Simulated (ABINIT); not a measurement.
# NaCl (Fm-3m): G0W0 in ABINIT against the bands in the screening

How does the gap of NaCl (Fm-3m) converge in the bands in the screening?

Calculated with ABINIT 10.8.3; PBE and many-body steps on it, plane waves.

The database entry behind the starting cell differs from later determinations by our own check (an axis about 0.4 % short against later determinations), so it need not match the best structure at ambient conditions.

### Step 1. Set-up

Symmetry: Fm-3m, No. 225, cubic system. The conventional cell has a = 5.620 Å, b = 5.620 Å, c = 5.620 Å, α = 90.00°, β = 90.00°, γ = 90.00°. Nearest to Na lie 6 Cl at 2.81 Å. Cl has 6 Na at 2.81 Å nearest. Farther neighbours and most contacts between anions are not listed.

Structure file:

```cif
data_structure
_symmetry_space_group_name_H-M 'Fm-3m'
_symmetry_Int_Tables_number 225
_cell_length_a 5.6200
_cell_length_b 5.6200
_cell_length_c 5.6200
_cell_angle_alpha 90.000
_cell_angle_beta 90.000
_cell_angle_gamma 90.000
_cell_volume 177.50
loop_
_atom_site_label
_atom_site_type_symbol
_atom_site_symmetry_multiplicity
_atom_site_Wyckoff_symbol
_atom_site_fract_x
_atom_site_fract_y
_atom_site_fract_z
_atom_site_occupancy
Na1 Na 4 a 0.00000 0.00000 0.00000 1
Cl1 Cl 4 b 0.50000 0.00000 0.00000 1
```

The cell and positions come from the Crystallography Open Database and are kept as given unless a step says otherwise.

### Step 2. Screening, 4×4×4 mesh, 16 bands, screening to 106.1 eV

This step: ABINIT 10.8.3; RPA screening on PBE, plane waves, norm-conserving pseudopotentials.

The RPA dielectric matrix is built and inverted for each q.

The input, run.abi:

```
acell 3*1.0 Angstrom
rprim 
  0.000000000000 2.810000000000 2.810000000000
  2.810000000000 0.000000000000 2.810000000000
  2.810000000000 2.810000000000 0.000000000000
ntypat 2
znucl 11 17
natom 2
typat 1 2
xred 
  0.000000000000 0.000000000000 0.000000000000
  0.500000000000 0.500000000000 0.500000000000
pp_dirpath "pseudos"
pseudos "Na.upf, Cl.upf"
ecut 38
ngkpt 4 4 4
nshiftk 1
shiftk 0 0 0
kptopt 1
chksymbreak 0
istwfk *1
occopt 1
irdwfk 1
optdriver 3
nband 16
ecuteps 3.9
inclvkb 2
awtr 1
symchi 1
indata_prefix "in"
outdata_prefix "out"
tmpdata_prefix "tmp"
```

Run with:

```
OMP_NUM_THREADS=1 mpirun -n 4 abinit run.abi > log
```

What it wrote:

```text
.Version 10.8.3 of ABINIT. v10.8.2 released Aug 2026.

 Symmetries : space group Fm -3 m (#225); Bravais cF (face-center cubic)
[... echo of the input left out ...]
== DATASET  1 ==================================================================
-   mpi_nproc: 4, omp_nthreads: 1 (-1 if OMP is not activated)

--- !DatasetInfo
iteration_state: {dtset: 1, }
dimensions: {natom: 2, nkpt: 8, mband: 16, nsppol: 1, nspinor: 1, nspden: 1, mpw: 3383, }
cutoff_energies: {ecut:  38.0, pawecutdg:  -1.0, }
electrons: {nelect:   1.60000000E+01, charge:   0.00000000E+00, occopt:   1.00000000E+00, tsmear:   1.00000000E-02, }

 SCREENING: Calculation of the susceptibility and dielectric matrices

 Based on a program developped by R.W. Godby, V. Olevano, G. Onida, and L. Reining.
 Incorporated in ABINIT by V. Olevano, G.-M. Rignanese, and M. Torrent.
.Using double precision arithmetic ; gwpc =  8

[... cell and pseudopotentials left out ...]
--------------------------------------------------------------------------------

 ==== K-mesh for the wavefunctions ====
 Number of points in the irreducible wedge :     8
[... list of points left out ...]
 Together with 48 symmetry operations and time-reversal symmetry
 yields    64 points in the full Brillouin Zone.

 ==== Q-mesh for the screening function ====
 Number of points in the irreducible wedge :     8
[... list of points left out ...]
 Together with 48 symmetry operations and time-reversal symmetry
 yields    64 points in the full Brillouin Zone.

 setmesh: FFT mesh size selected  =    27x   27x   27
          total number of points  =        19683

 vcoul_init : cutoff-mode = AUXILIARY_FUNCTION
 q-points for optical limit:   1
     1)      0.000010    0.000020    0.000030

- screening: taking advantage of time-reversal symmetry
- Maximum band index for partially occupied states nbvw = 8
- Remaining bands to be divided among processors   nbcw = 8
- Number of bands treated by each node ~2

 Number of electrons calculated from density =   16.0000; Expected =   16.0000
 average of density, n =  0.053429
 r_s =    1.6471
 omega_plasma =   22.2968 [eV]

 calculating chi0 at frequencies [eV] :
  1    0.000000E+00    0.000000E+00
  2    0.000000E+00    2.229681E+01

--------------------------------------------------------------------------------
  q-point number  1        q = ( 0.000000, 0.000000, 0.000000) [r.l.u.]
--------------------------------------------------------------------------------
[... chi0 elements left out ...]
 For q-point:  0.000010 0.000020 0.000030
  dielectric constant =   2.3236
  dielectric constant without local fields =   2.7187

  Average fulfillment of the sum rule on Im[epsilon] for q-point    1 :     12.41  [%]
[... wings left out ...]
  q-point number  2        q = ( 0.250000, 0.000000, 0.000000) [r.l.u.]
--------------------------------------------------------------------------------
[... chi0 elements left out ...]
  Average fulfillment of the sum rule on Im[epsilon] for q-point    2 :     32.34  [%]

 [... 6 further q-points ...]
```

The job ended after 7.8 s (4 MPI ranks of Arm Neoverse N1, shared host; peak memory 0.45 GiB; 25 s of CPU time).

Numbers from this step:

- ε∞ with local fields, on this mesh, along the program's q direction: 2.324
- the same without local fields: 2.719
- plasma frequency: 22.30 eV
- plane waves in the screening matrix: 113

Local fields lower ε∞ by 15 %. On a Γ-centred mesh this coarse the value itself is usually too large, while a short band sum pulls it down.

### Step 3. 16 bands

The self-energy is evaluated for the states that the input lists, and the levels follow from it, in one-shot runs by the linearised quasiparticle equation.

This step: G0W0 on PBE, plane waves, norm-conserving pseudopotentials.

run.abi, as its differences from that of step 2:

```diff
@@ -23,8 +23,15 @@
 irdwfk 1
-optdriver 3
-nband 16
+optdriver 4
+nband 26
+gwcalctyp 0
+ecutsigx 38
+symsigma 1
+nkptgw 1
+kptgw 
+  0.0000000000 0.0000000000 0.0000000000
+bdgw 
+  6 12
 ecuteps 3.9
-inclvkb 2
-awtr 1
-symchi 1
+irdscr 1
+ppmodel 1
 indata_prefix "in"
```

What it wrote:

```text
.Version 10.8.3 of ABINIT. v10.8.2 released Aug 2026.

 Symmetries : space group Fm -3 m (#225); Bravais cF (face-center cubic)
[... echo of the input left out ...]
== DATASET  1 ==================================================================
-   mpi_nproc: 4, omp_nthreads: 1 (-1 if OMP is not activated)

--- !DatasetInfo
iteration_state: {dtset: 1, }
dimensions: {natom: 2, nkpt: 8, mband: 26, nsppol: 1, nspinor: 1, nspden: 1, mpw: 3383, }
cutoff_energies: {ecut:  38.0, pawecutdg:  -1.0, }
electrons: {nelect:   1.60000000E+01, charge:   0.00000000E+00, occopt:   1.00000000E+00, tsmear:   1.00000000E-02, }

 SIGMA: Calculation of the GW corrections

 Based on a program developped by R.W. Godby, V. Olevano, G. Onida, and L. Reining.
 Incorporated in ABINIT by V. Olevano, G.-M. Rignanese, and M. Torrent.
.Using double precision arithmetic ; gwpc =  8

[... cell and pseudopotentials left out ...]
--------------------------------------------------------------------------------

 ==== K-mesh for the wavefunctions ====
 Number of points in the irreducible wedge :     8
[... list of points left out ...]
 Together with 48 symmetry operations and time-reversal symmetry
 yields    64 points in the full Brillouin Zone.

 ==== Q-mesh for screening function ====
 Number of points in the irreducible wedge :     8
[... list of points left out ...]
 Together with 48 symmetry operations and time-reversal symmetry
 yields    64 points in the full Brillouin Zone.

 vcoul_init : cutoff-mode = AUXILIARY_FUNCTION
 q-points for optical limit:   1
     1)      0.000010    0.000020    0.000030
 setmesh: FFT mesh size selected  =    45x   45x   45
          total number of points  =        91125

 Number of electrons calculated from density =   16.0000; Expected =   16.0000
 average of density, n =  0.053429
 r_s =    1.6471
 omega_plasma =   22.2968 [eV]

 === KS Band Gaps ===
  >>>> For spin  1
   Minimum direct gap =   5.1497 [eV], located at k-point      :   0.0000  0.0000  0.0000
   Fundamental gap    =   5.1497 [eV], Top of valence bands at :   0.0000  0.0000  0.0000
                                       Bottom of conduction at :   0.0000  0.0000  0.0000
 SIGMA fundamental parameters:
 PLASMON POLE MODEL  1
 number of plane-waves for SigmaX                 3383
 number of plane-waves for SigmaC and W            113
 number of plane-waves for wavefunctions          3383
 number of bands                                    26
 number of independent spin polarizations            1
 number of spinorial components                      1
 number of k-points in IBZ                           8
 number of q-points in IBZ                           8
 number of symmetry operations                      48
 number of k-points in BZ                           64
 number of q-points in BZ                           64
 number of frequencies for dSigma/dE                 9
 frequency step for dSigma/dE [eV]                0.25
 number of omega for Sigma on real axis              0
 max omega for Sigma on real axis  [eV]           0.00
 zcut for avoiding poles [eV]                     0.10

 EPSILON^-1 parameters (SCR file):
 dimension of the eps^-1 matrix on file            113
 dimension of the eps^-1 matrix used               113
 number of plane-waves for wavefunctions          3383
 number of bands                                    16
 number of q-points in IBZ                           8
 number of frequencies                               2
 number of real frequencies                          1
 number of imag frequencies                          1

 matrix elements of self-energy operator (all in [eV])

 Perturbative Calculation

--- !SelfEnergy_ee
iteration_state: {dtset: 1, }
kpoint     : [   0.000,    0.000,    0.000, ]
spin       : 1
KS_gap     :    5.150
QP_gap     :    8.062
Delta_QP_KS:    2.912
data: !SigmaeeData |
     Band     E0 <VxcDFT>   SigX SigC(E0)      Z dSigC/dE  Sig(E)    E-E0       E
        6  -0.539 -14.493 -18.927   2.559   0.813  -0.230 -16.017  -1.524  -2.062
        7  -0.539 -14.493 -18.927   2.559   0.813  -0.230 -16.017  -1.524  -2.062
        8  -0.539 -14.493 -18.927   2.559   0.813  -0.230 -16.017  -1.524  -2.062
        9   4.611  -8.178  -4.163  -2.420   0.870  -0.149  -6.789   1.388   5.999
       10  10.523  -8.376  -3.599  -2.396   0.865  -0.156  -6.316   2.061  12.584
       11  10.523  -8.376  -3.599  -2.396   0.865  -0.156  -6.316   2.061  12.584
       12  10.523  -8.376  -3.599  -2.396   0.865  -0.156  -6.316   2.061  12.584

== END DATASET(S) ==============================================================
================================================================================

 -outvars: echo values of variables after computation  --------
           etotal      0.0000000000E+00
            nband          26
             nkpt           8
          spgroup         225
 [... the other variables as echoed above ...]

 Calculation completed.
```

The job ended after 6.8 s (4 MPI ranks; peak memory 0.52 GiB; 18 s of CPU time).

Numbers from this step:

* G0W0 gap on the points computed: 8.061 eV
* starting gap on the mesh: 5.150 eV
* k of the valence top: 0, 0, 0
* k of the conduction bottom: 0, 0, 0
* Z at the valence top: 0.813
* Z at the conduction bottom: 0.87
* least direct G0W0 gap on the computed points: 8.061 eV

The gap on the mesh goes from 5.15 eV to 8.06 eV, a correction of +2.91 eV.

### Step 4. Screening, 4×4×4 mesh, 26 bands, screening to 106.1 eV

This step: RPA screening on PBE, plane waves, norm-conserving pseudopotentials.

run.abi, as its differences from that of step 3:

```diff
@@ -23,15 +23,8 @@
 irdwfk 1
-optdriver 4
+optdriver 3
 nband 26
-gwcalctyp 0
-ecutsigx 38
-symsigma 1
-nkptgw 1
-kptgw 
-  0.0000000000 0.0000000000 0.0000000000
-bdgw 
-  6 12
 ecuteps 3.9
-irdscr 1
-ppmodel 1
+inclvkb 2
+awtr 1
+symchi 1
 indata_prefix "in"
```

What it wrote:

```text
.Version 10.8.3 of ABINIT. v10.8.2 released Aug 2026.

 Symmetries : space group Fm -3 m (#225); Bravais cF (face-center cubic)
[... echo of the input left out ...]
== DATASET  1 ==================================================================
-   mpi_nproc: 4, omp_nthreads: 1 (-1 if OMP is not activated)

--- !DatasetInfo
iteration_state: {dtset: 1, }
dimensions: {natom: 2, nkpt: 8, mband: 26, nsppol: 1, nspinor: 1, nspden: 1, mpw: 3383, }
cutoff_energies: {ecut:  38.0, pawecutdg:  -1.0, }
electrons: {nelect:   1.60000000E+01, charge:   0.00000000E+00, occopt:   1.00000000E+00, tsmear:   1.00000000E-02, }

 SCREENING: Calculation of the susceptibility and dielectric matrices

 Based on a program developped by R.W. Godby, V. Olevano, G. Onida, and L. Reining.
 Incorporated in ABINIT by V. Olevano, G.-M. Rignanese, and M. Torrent.
.Using double precision arithmetic ; gwpc =  8

[... cell and pseudopotentials left out ...]
--------------------------------------------------------------------------------

 ==== K-mesh for the wavefunctions ====
 Number of points in the irreducible wedge :     8
[... list of points left out ...]
 Together with 48 symmetry operations and time-reversal symmetry
 yields    64 points in the full Brillouin Zone.

 ==== Q-mesh for the screening function ====
 Number of points in the irreducible wedge :     8
[... list of points left out ...]
 Together with 48 symmetry operations and time-reversal symmetry
 yields    64 points in the full Brillouin Zone.

 setmesh: FFT mesh size selected  =    27x   27x   27
          total number of points  =        19683

 vcoul_init : cutoff-mode = AUXILIARY_FUNCTION
 q-points for optical limit:   1
     1)      0.000010    0.000020    0.000030

- screening: taking advantage of time-reversal symmetry
- Maximum band index for partially occupied states nbvw = 8
- Remaining bands to be divided among processors   nbcw = 18
- Number of bands treated by each node ~4

 Number of electrons calculated from density =   16.0000; Expected =   16.0000
 average of density, n =  0.053429
 r_s =    1.6471
 omega_plasma =   22.2968 [eV]

 calculating chi0 at frequencies [eV] :
  1    0.000000E+00    0.000000E+00
  2    0.000000E+00    2.229681E+01

--------------------------------------------------------------------------------
  q-point number  1        q = ( 0.000000, 0.000000, 0.000000) [r.l.u.]
--------------------------------------------------------------------------------
[... chi0 elements left out ...]
 For q-point:  0.000010 0.000020 0.000030
  dielectric constant =   2.3533
  dielectric constant without local fields =   2.7714

  Average fulfillment of the sum rule on Im[epsilon] for q-point    1 :     25.95  [%]
[... wings left out ...]
  q-point number  2        q = ( 0.250000, 0.000000, 0.000000) [r.l.u.]
--------------------------------------------------------------------------------
[... chi0 elements left out ...]
  Average fulfillment of the sum rule on Im[epsilon] for q-point    2 :     42.36  [%]

 [... 6 further q-points ...]
```

Wall time 16 s (4 MPI ranks); peak memory 0.47 GiB.

Numbers from this step:

| Item | Value |
| --- | --- |
| ε∞ with local fields, on this mesh, along the program's q direction | 2.353 |
| the same without local fields | 2.771 |
| plasma frequency | 22.30 eV |
| plane waves in the screening matrix | 113 |

(Part 1 of 2 ends here.)

[Paths, hosts, dates, memory and timing lines, banners, echoed tables and standing remarks are left out of the program output.]

[Logs are printed without paths, hosts, clocks, repeated set-up lines and the standing remarks that a program may print on its own settings, such as how far it seeks lower states.]

[Runs of the session that timed out or met a known fault of the program may be left out.]

[Hosts, paths, dates, database ids (printed as entryN), source tags and the programs' standing remarks are cut or masked in the printed files.]

[G0W0 gaps are taken among the corrected bands and points alone; a level outside them can change the order at an edge.]

[Where the unnamed code stands beside ABINIT at settings called matched, ABINIT's density can come from a denser mesh and the files from another edition; pairs whose starting gaps differed by over 0.03 eV were left out, so agreement reads better than it is.]
